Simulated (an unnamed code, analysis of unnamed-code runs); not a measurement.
## Formation energy and levels of the vacancy V_F in ScOF (P2_1/c)

Wanted: the transition levels of a vacancy in ScOF (P2_1/c), from a cell of 24 host atoms with 1 F taken out.

Calculated with the unnamed code; place-levels on PBEsol runs: charge-transition levels and formation energies with image-charge correction and potential alignment at the atomic sites.

### Step 1. The starting structure

The cell holds 23 atoms: 8 Sc, 8 O and 7 F. Its edges and angles: a = 7.310 Å, b = 6.664 Å, c = 7.268 Å, α = 63.1°, β = 66.0°, γ = 62.5°. It derives from ScOF (space group P2_1/c). Nearest the centre at fractional (0.522, 0.137, 0.805): Sc5 at 2.12 Å, Sc8 at 2.19 Å, Sc2 at 2.26 Å, O12 at 2.54 Å, F20 at 2.56 Å, F22 at 2.72 Å, F23 at 2.72 Å, F18 at 2.76 Å.

Screening for the image-charge correction: ε∞ = principal values (3.32, 3.97, 4.06), ε0 = principal values (9.11, 14.46, 15.47), from a response run on this crystal (DFPT, PBEsol) at that run's own cell.

The cell's shortest repeat is 6.7 Å.

### Step 2. What was run first

A transition level is the Fermi level at which two charge states cost the same, so each charge needs its own total energy, at its own relaxed structure.

Each atom starts 0.08 Å or so off its site in a random direction. Forces are taken at the zone centre alone. The cell holds 1 electron fewer than the neutral one, with a uniform background that keeps it neutral on the whole.

The sampling was tested on the host first: at the k-points planned (1x1x1 Gamma-centred) its energy lies 0.019 eV an atom from the dense-mesh value, under the bound of 0.02 eV set for this test; that bounds the host's error, not the defect's.

One of the inputs; charge, spin and start change from state to state.

The input, qp1.relax_smeared/input.yaml:

```yaml
crystal:
  lattice:
    - [-0.8992495, 5.12448978, 5.13529377]
    - [4.25451339, 0.0, 5.1297129]
    - [5.15376289, 5.12448978, -0.00558087]
  atoms:
    - { symbol: Sc, position: [0.03416326, 0.2538714, 0.43785732] }
    - { symbol: Sc, position: [0.53416326, 0.7538714, 0.93785732] }
    - { symbol: Sc, position: [0.43785732, 0.77410802, 0.53416326] }
    - { symbol: Sc, position: [0.93785732, 0.27410802, 0.03416326] }
    - { symbol: Sc, position: [0.46583674, 0.2461286, 0.06214268] }
    - { symbol: Sc, position: [0.96583674, 0.7461286, 0.56214268] }
    - { symbol: Sc, position: [0.06214268, 0.72589198, 0.96583674] }
    - { symbol: Sc, position: [0.56214268, 0.22589198, 0.46583674] }
    - { symbol: O, position: [0.10722465, 0.90471889, 0.63898199] }
    - { symbol: O, position: [0.60722465, 0.40471889, 0.13898199] }
    - { symbol: O, position: [0.13898199, 0.34907447, 0.10722465] }
    - { symbol: O, position: [0.63898199, 0.84907447, 0.60722465] }
    - { symbol: O, position: [0.39277535, 0.59528111, 0.86101801] }
    - { symbol: O, position: [0.89277535, 0.09528111, 0.36101801] }
    - { symbol: O, position: [0.36101801, 0.15092553, 0.39277535] }
    - { symbol: O, position: [0.86101801, 0.65092553, 0.89277535] }
    - { symbol: F, position: [0.02179437, 0.63726555, 0.3054678] }
    - { symbol: F, position: [0.52179437, 0.13726555, 0.8054678] }
    - { symbol: F, position: [0.3054678, 0.53547227, 0.52179437] }
    - { symbol: F, position: [0.8054678, 0.03547227, 0.02179437] }
    - { symbol: F, position: [0.47820563, 0.86273445, 0.1945322] }
    - { symbol: F, position: [0.97820563, 0.36273445, 0.6945322] }
    - { symbol: F, position: [0.1945322, 0.96452773, 0.97820563] }
    - { symbol: F, position: [0.6945322, 0.46452773, 0.47820563] }
  supercell: [1, 1, 1]
  defects: [{ vacancy: 17 }]
total_charge: 1
basis:
  ecutwfc: 420
  xc_grid: 2
hamiltonian:
  xc: pbesol
kpoints:
  mp_grid: { grid: [1, 1, 1] }
scf:
  occupations: { method: fermi_dirac, width: 0.01 }
  max_iter: 60
output:
  forces: true
  charged_corrections:
    epsilon: [[3.33, 0.0, -0.09], [0.0, 4.06, 0.0], [-0.09, 0.0, 3.96]]
    static_epsilon: [[9.23, 0.0, -0.78], [0.0, 15.47, 0.0], [-0.78, 0.0, 14.34]]
relax:
  f_tol: 0.01
  max_steps: 80
  random_displacement: { amplitude: 0.08, seed: 7 }
checkpoint:
  write: "../qp1.relax_smeared.run"
  compress: false
  write_wavefunctions: true
  write_every: 100000
```

Command:

```
> dft run input.yaml --threads 4 --pin off --max-ram 7536MiB --backend cpu --events-out ev --progress --plain --runs-dir out
```

The run of this state that the levels use, under PBEsol:

The input, qp1.point/input.yaml:

```yaml
crystal:
  checkpoint: "../qp1.relax_smeared.run"
  host: checkpoint
total_charge: 1
basis:
  ecutwfc: 420
  xc_grid: 2
hamiltonian:
  xc: pbesol
kpoints:
  mp_grid: { grid: [1, 1, 1] }
scf:
  occupations: { method: fermi_dirac, width: 0.01 }
  max_iter: 60
output:
  forces: true
  eigenvalues: true
  charged_corrections:
    epsilon: [[3.33, 0.0, -0.09], [0.0, 4.06, 0.0], [-0.09, 0.0, 3.96]]
    static_epsilon: [[9.23, 0.0, -0.78], [0.0, 15.47, 0.0], [-0.78, 0.0, 14.34]]
    defect_position: [0.521794, 0.137266, 0.805468]
  eigenstates: { localisation: true }
  populations: true
  band_densities: [{ bands: [v1, v1] }, { bands: [c1, c1] }]
  write_density: true
  write_potential: true
  volumetric_format: npy
  elf: true
checkpoint:
  read: "../qp1.relax_smeared.run"
  write: "../qp1.point.run"
  compress: false
  write_wavefunctions: false
  write_every: 100000
```

Relaxations under PBEsol at the zone centre alone; times on 4 threads of Intel Xeon 6975P-C (Granite Rapids), shared host:

```tsv
charge	moment (μB)	occupations	outcome	steps	largest displacement against the far atoms (Å)	time
+1	0	fermi-dirac	converged	6	0.28	3.4 s
0	1	fermi-dirac	converged	5	0.13	6 s
```

Single points under PBEsol at the zone centre alone; times on 4 threads of Intel Xeon 6975P-C (Granite Rapids), shared host:

```tsv
charge	moment (μB)	occupations	outcome	time
+1	0	fermi-dirac	converged	0.72 s
0	1	fermi-dirac	converged	3.2 s
```

Distances (Å) from the ideal centre to the nearest atoms after relaxation with PBEsol:

```tsv
charge	moment (μB)	1.	2.	3.	4.	5.	6.
0	1	Sc 2.14	Sc 2.23	Sc 2.27	O 2.47	F 2.54	F 2.67
+1	0	Sc 2.21	Sc 2.27	O 2.27	Sc 2.38	F 2.45	F 2.62
```

### Step 3. place-levels, PBEsol

A charged cell interacts with its images and the background, and its potential has another zero than the host's. place-levels removes the first by a point-charge model, screened by the static dielectric constant since the ions have relaxed around the charge, and the second by comparing potentials at atoms far from the defect.

The host is a run of the defect-free crystal in the same cutoffs, grids and k-points, so that basis and sampling errors cancel in part in the differences. Its band edges come from a run of the primitive cell that searches the zone for them. Chemical potentials are energies per atom of F (F2 molecule), run with the same functional and cutoff.

The input, levels.point.yaml:

```yaml
host:
  run: host.point.run
  levels_from: { run: edges.point.run }
states: [qp1.point.run, q0_M1.point.run]
geometry_from:
  qp1.point.run: qp1.relax_smeared.run
  q0_M1.point.run: q0_M1.relax_smeared.run
  host.point.run: host.relax.run
chemical_potentials:
  F:
    energy: -797.642924
    dataset: <sha256 of the dataset>
epsilon:
  - [3.33, 0.0, -0.09]
  - [0.0, 4.06, 0.0]
  - [-0.09, 0.0, 3.96]
static_epsilon:
  - [9.23, 0.0, -0.78]
  - [0.0, 15.47, 0.0]
  - [-0.78, 0.0, 14.34]
vertical:
  - { from: qp1.point.run, to: qp1.point_neutral.run }
```

Command:

```
> dft place-levels levels.point.yaml -- --threads 4 --pin off --max-ram 7536MiB
```

What it wrote:

```text
[... repeated set-up lines and file paths are left out, and long positions are rounded to six places ...]
(+1/0) 3.562 eV above the valence edge, 1.013 eV under the conduction edge
formation energy of charge +1: +2.559 eV with the Fermi level at the valence edge
formation energy of charge 0: +6.122 eV with the Fermi level at the valence edge
vertical +1 to 0: no energy, since no alignment is typed
  the change from vertical[0].from (qp1.point.run) to vertical[0].to (qp1.point_neutral.run): by its potential at epsilon [[3.33, 0, -0.09], [0, 4.06, 0], [-0.09, 0, 3.96]] it stands at 0.532 0.144 0.806, with an rms radius of about 1.4 Å (0.6 0.8 1.0 Å [...]
  edges by pbesol of host.levels_from (edges.point.run), its mesh sampled to repeats of 30.75 Å (the valence edge +0.090 eV and the conduction edge -0.098 eV from those of the host's own run), gap 4.575 eV; the host is sampled to repeats of 6.66 Å
  the defect's cells are sampled to repeats of 6.66 Å, like sampling
  charge +1: -27036.9008 eV with its correction of -0.121 eV, at epsilon [[9.23, 0, -0.78], [0, 15.47, 0], [-0.78, 0, 14.34]], aligned at sites: -0.3731 eV, mean over 10 atomic sites at or beyond 3.33 Å from the host's site at [0.5411, 0.1360, 0.8017] by the [...]
  charge 0: +0.000 eV for its dipole among its images, +0.002 omitted
  of states[0] (qp1.point.run): its only k-point is the zone centre, where a defect's energies can be off by tenths of an eV or more: see "From the zone centre to a mesh" in the quickstart; [...]
  of states[1] (q0_M1.point.run): its only k-point is the zone centre, where a defect's energies can be off by tenths of an eV or more: see "From the zone centre to a mesh" in the quickstart; [...]
  of vertical[0].from (qp1.point.run): its only k-point is the zone centre, where a defect's energies can be off by tenths of an eV or more: see "From the zone centre to a mesh" in the quickstart
  of vertical[0].to (qp1.point_neutral.run): its only k-point is the zone centre, where a defect's energies can be off by tenths of an eV or more: see "From the zone centre to a mesh" in the quickstart; stability_check_not_made
```

Elapsed: 0.12 s, on 4 threads of Intel Xeon 6975P-C (Granite Rapids), shared host.

Levels between the charges placed, in eV above the valence top:

```tsv
	gap (eV)	(+1/0)
PBEsol	4.58	3.56
```

Corrections by state:

```tsv
charge	moment (μB)	image terms and alignment (eV)	band filling (eV)	ε used	over the lowest of its charge, as the program ranks them, band filling apart (eV)
+1	0.0	-0.121	-	principal values (9.11, 14.46, 15.47)	0.000
0	1.0	0.000	-	-	0.000
```

The charged structures listed were also run neutral, and place-levels reads from each pair, by the potential or the spins, how wide the charge is by which they differ; that can be the carrier of either run.

```tsv
charge	rms radius (Å)	spread where it is widest against the cell (Å)	wide from (Å)	reading
+1	1.4	1.01	1.09	narrow
```

The neutral runs of these pairs need not share the spin of the lowest neutral state, and very wide values only mean spread over the cell.

From the program's caveats on the states, each cut to its opening words:

- charge +1, 0 (1 μB): its only k-point is the zone centre, where a defect's energies can be off by tenths of an eV or more
- charge +1: its alignment with the host at atomic sites is doubtful: the mean over the far sites moves by -0.1418 eV from their farther parts to their nearer, more than [...]
- charge 0 (1 μB): its displacements don't fall off away from the defect: farther atoms stand 0.016 Å off the host's places
- charge 0 (1 μB): flagged: stability check not made

Chemical potentials of the elements' reference phases, run alike. Formation energies (elemental references), with the Fermi level at the valence top and at the conduction bottom (gap 4.58 eV):

```tsv
charge	at valence top (eV)	at conduction bottom (eV)	correction included (eV)
+1	2.56	7.13	-0.12
0	6.12	6.12	0.00
```

```csv
Fermi level (eV),lowest formation energy (eV)
0.00,2.56
0.42,2.97
0.83,3.39
1.25,3.81
1.66,4.22
2.08,4.64
2.50,5.06
2.91,5.47
3.33,5.89
3.74,6.12
4.16,6.12
4.58,6.12
```

### Step 4. Results

```yaml
gap_of_the_host: 4.58 eV (PBEsol)
level_plus_1_over_0: 3.56 eV above the valence top
lowest_of_the_charges_placed_just_above_the_valence_top_0p02_ev: +1
lowest_of_the_charges_placed_just_below_the_conduction_bottom_0p02_ev: 0
lowest_formation_energy_at_mid_gap_of_the_charges_run_elemental_references: 4.85 eV
```

Of the charges placed (0 and +1), the lowest changes at 3.56 eV (+1/0) above the valence top, in a gap of 4.58 eV. Charges above +1 and below 0 were not placed, so these runs say nothing of levels that involve them. States placed: +1 at 0 μB; 0 at 1 μB. Other spin states or structures, where not listed, weren't placed. The program doubts the alignment of potentials for at least one state, a sign that the cell is small. Limits: sampling at the zone centre alone can move energies of charged and open-shell states by tenths of an eV or more in cells of this size; the images are only 6.7 Å apart; PBEsol makes the gap too small and tends to spread out bound carriers; where a gas molecule sets a chemical potential or the host's formation energy, its binding is uncorrected.

[Logs are printed without paths, hosts, clocks, repeated set-up lines and the standing remarks that a program may print on its own settings, such as how far it seeks lower states.]

[Hosts, paths, dates, database ids (printed as entryN), source tags and the programs' standing remarks are cut or masked in the printed files.]

[Where a table of states has a column of steps, it counts the stored structures, which are thinned; the runs took as many ionic steps or more.]

[A defect's name tells the site on which it was built; relaxed atoms can leave that site.]

[For some hosts the program warned that the k-mesh of the response run may be too coarse for force constants and the static dielectric constant; such warnings are not shown here.]
